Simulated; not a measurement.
Two G0W0 runs on HfSiO4 (Hafnon).

```
Hf Si O
1.0
    -3.28625    3.28625    2.98160
     3.28625   -3.28625    2.98160
     3.28625    3.28625   -2.98160
Hf Si O
2 2 8
Direct
  0.75000 0.25000 0.50000
  0.00000 0.00000 0.00000
  0.25000 0.75000 0.50000
  0.50000 0.50000 0.00000
  0.13530 0.31980 0.81550
  0.06980 0.75430 0.68450
  0.50430 0.31980 0.18450
  0.06980 0.38530 0.31550
  0.61470 0.93020 0.68450
  0.68020 0.86470 0.18450
  0.24570 0.93020 0.31550
  0.68020 0.49570 0.81550
```

The cell and positions come from the Crystallography Open Database and are kept as given unless a step says otherwise. Spin-orbit coupling is left out unless a run names it.

The first (start PBE, 4×4×4 mesh, 292 empty bands, screening to 100 eV, PAW set soft_1 files; 1 × NVIDIA H100 80GB HBM3 (shared by 6 runs) with 3 threads of AMD EPYC 7R13 (Zen 3), shared host) gave, on its mesh: starting gap 5.47 eV, G0W0 gap 7.46 eV, RPA ε∞ (mean) 3.80, 31 s.

The second changes files from PAW set soft_1 to hard PAW. What does it give?

It gave: starting gap 5.47 eV, G0W0 gap 7.46 eV, RPA ε∞ (mean) 3.80, 60 s. The G0W0 gap moves by −0.01 eV, −0.01 eV from the start and +0.001 eV from the correction. Σc changes by −0.01 eV at the valence top and −0.02 eV at the conduction bottom, and Σx − Vxc between them by +0.01 eV.

Limits: not at the basis limit; no spin-orbit coupling.

[Paths, hosts, dates, memory and timing lines, banners, echoed tables and standing remarks are left out of the program output.]

[Logs are printed without paths, hosts, clocks, repeated set-up lines and the standing remarks that a program may print on its own settings, such as how far it seeks lower states.]

[Runs of the session that timed out or met a known fault of the program may be left out.]

[Cells called generated may have been cut or substituted from an entry of the Crystallography Open Database or the Materials Project.]

[Hosts, paths, dates, database ids (printed as entryN), source tags and the programs' standing remarks are cut or masked in the printed files.]
